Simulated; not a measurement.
Planning a run of the program on AlOCl (Pmmn). The input:

```yaml
crystal:
  lattice:
    - [3.14144015, 0.0, 0.0]
    - [0.0, 3.61902334, 0.0]
    - [0.0, 0.0, 7.9259866]
  atoms:
    - { symbol: Al, position: [0.5, 0.0, 0.89637342] }
    - { symbol: Al, position: [0.0, 0.5, 0.10362658] }
    - { symbol: Cl, position: [0.0, 0.0, 0.68555088] }
    - { symbol: Cl, position: [0.5, 0.5, 0.31444912] }
    - { symbol: O, position: [0.5, 0.5, 0.95138875] }
    - { symbol: O, position: [0.0, 0.0, 0.04861125] }
kpoints:
  mp_grid: { grid: [4, 4, 2] }
hamiltonian:
  xc: lda
scf:
  occupations: { method: fixed }
gw:
  n_empty_bands: 95
  ecut_chi: 60.0
  qp_bands: [v1, c1]
  qp_kpoints: band_edges
  screening: { model: contour_deformation }
```

```sh
dft run input.yaml --threads 1 --pin off --max-ram 36864MiB --backend cpu --events-out ev --progress --plain --runs-dir out
```

**Question.** Estimate wall time and host memory on 1 thread of Arm Neoverse V2, shared host.

It took 30 s; on shared hardware allow 15 s to 61 s. Peak host memory was 0.35 GiB. The sizes that set the cost: 1745 plane waves a state, 18 irreducible k points, 111 bands summed, 85 plane waves in the screening and 7 SCF cycles.

The screening grows as filled bands × empty bands × pairs of k points, times the square of the screening basis for the matrix.

[Paths, hosts, dates, memory and timing lines, banners, echoed tables and standing remarks are left out of the program output.]

[Logs are printed without paths, hosts, clocks, repeated set-up lines and the standing remarks that a program may print on its own settings, such as how far it seeks lower states.]

[Runs of the session that timed out or met a known fault of the program may be left out.]

[Cells called generated may have been cut or substituted from an entry of the Crystallography Open Database or the Materials Project.]

[Hosts, paths, dates, database ids (printed as entryN), source tags and the programs' standing remarks are cut or masked in the printed files.]
